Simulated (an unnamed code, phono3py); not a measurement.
# Calculated records

## HgS (Cinnabar, P3_221): solver, mesh and scattering choices in phono3py

The structure is trigonal, space group P3_221 (No. 154). The conventional cell has a = 4.465 Å, b = 4.465 Å, c = 9.759 Å, α = 90.00°, β = 90.00°, γ = 120.00°. Nearest to Hg lie 2 S at 2.37 Å. Nearest to S lie 2 Hg at 2.37 Å. Farther neighbours and most contacts between anions are not listed.

```yaml
method: DFT PBE, scalar-relativistic, plane waves, PAW; phono3py on the unnamed code's force constants (and 1 further level or step)
program: the unnamed code and phono3py 4.10.0
settings_of_one_run: third order supercell 2×2×1, 2×2×1 supercell, pair cutoff 3.838 Å, dipole term on, q-mesh of the transport sums 13×13×5, isotopes natural, solver RTA, delta function tetrahedron
notes: The last step of the mesh series (19x19x7 to 23x23x9) moves κ at 300 K by +1.7 %, while the coarsest mesh gives 30 % of the densest value.
kappa_at_300_k_rta_natural_isotopes_mesh_13x13x5: 1.86 W/m/K
kappa_at_300_k_rta_pure_mesh_13x13x5: 1.91 W/m/K
kappa_at_300_k_lbte_mesh_13x13x5: 1.91 W/m/K
kappa_at_300_k_with_coherences_mesh_13x13x5: 1.91 W/m/K
kappa_at_300_k_no_dipole_term_mesh_13x13x5: 1.19 W/m/K
```

On these constants κ of HgS (Cinnabar) at 300 K is 1.86 W/(m K) in the base run, by relaxation time; smearing and coherences move that between 1.86 and 1.91. The full solution gives 1.91 W/(m K) (phono3py, mesh 13×13×5). On the same constants and mesh the unnamed code's figure, which includes its coherence part, and phono3py's, which doesn't, differ by up to 10 %; with phono3py's own coherence part added, which is defined differently, the largest difference is 0.70 %.

Wall times in the study that this comes from, which may hold more runs than are used here (PBE, HgS, 6 atoms in the unit cell, supercell 2×2×1, third-order supercell 2×2×1), on shared hosts:

| program | run | k-mesh | cutoff | dense mesh | hardware | runs | wall time |
| --- | --- | --- | --- | --- | --- | --- | --- |
| phono3py | three-phonon scattering from given force constants | – | – | 13×13×5 | 8 threads of Arm Neoverse V1 | 10 | 4.1 s to 7.4 min each |
| phono3py | three-phonon scattering from given force constants (altered settings) | – | – | 3×3×1 | 8 threads of Arm Neoverse V1 | 1 | 0.53 s |
| phono3py | three-phonon scattering from given force constants (altered settings) | – | – | 5×5×3 | 8 threads of Arm Neoverse V1 | 1 | 0.67 s |
| phono3py | three-phonon scattering from given force constants (altered settings) | – | – | 9×9×3 | 8 threads of Arm Neoverse V1 | 1 | 1.1 s |
| phono3py | three-phonon scattering from given force constants | – | – | 11×11×5 | 8 threads of Arm Neoverse V1 | 1 | 3.3 s |
| phono3py | three-phonon scattering from given force constants | – | – | 15×15×7 | 8 threads of Arm Neoverse V1 | 1 | 16 s |
| phono3py | three-phonon scattering from given force constants | – | – | 19×19×7 | 8 threads of Arm Neoverse V1 | 2 | 0.76 to 37 s each |
| phono3py | three-phonon scattering from given force constants | – | – | 23×23×9 | 8 threads of Arm Neoverse V1 | 1 | 2 min |
| phono3py | three-phonon scattering from given force constants (altered settings) | – | – | 13×13×5 | 8 threads of Arm Neoverse V1 | 1 | 5.2 s |
| phono3py | three-phonon scattering from given force constants (altered settings) | – | – | – | 8 threads of Arm Neoverse V1 | 1 | 0.48 s |
| unnamed code | finite-displacement phonons and thermal conductivity | 6×6×2 | 420 eV | 13×13×5 | 1 × NVIDIA GB200 (shared by up to 2 runs) with 18 threads of Arm Neoverse V2 | 1 | 1.8 min |

Each time is that of one step. Some steps read the files of earlier runs, which need not all be listed here.

[Logs are printed without paths, hosts, clocks, repeated set-up lines and the standing remarks that a program may print on its own settings, such as how far it seeks lower states.]

[Hosts, paths, dates, database ids (printed as entryN), source tags and the programs' standing remarks are cut or masked in the printed files.]

[A step with changed settings may run another functional than the one named; its input shows which.]
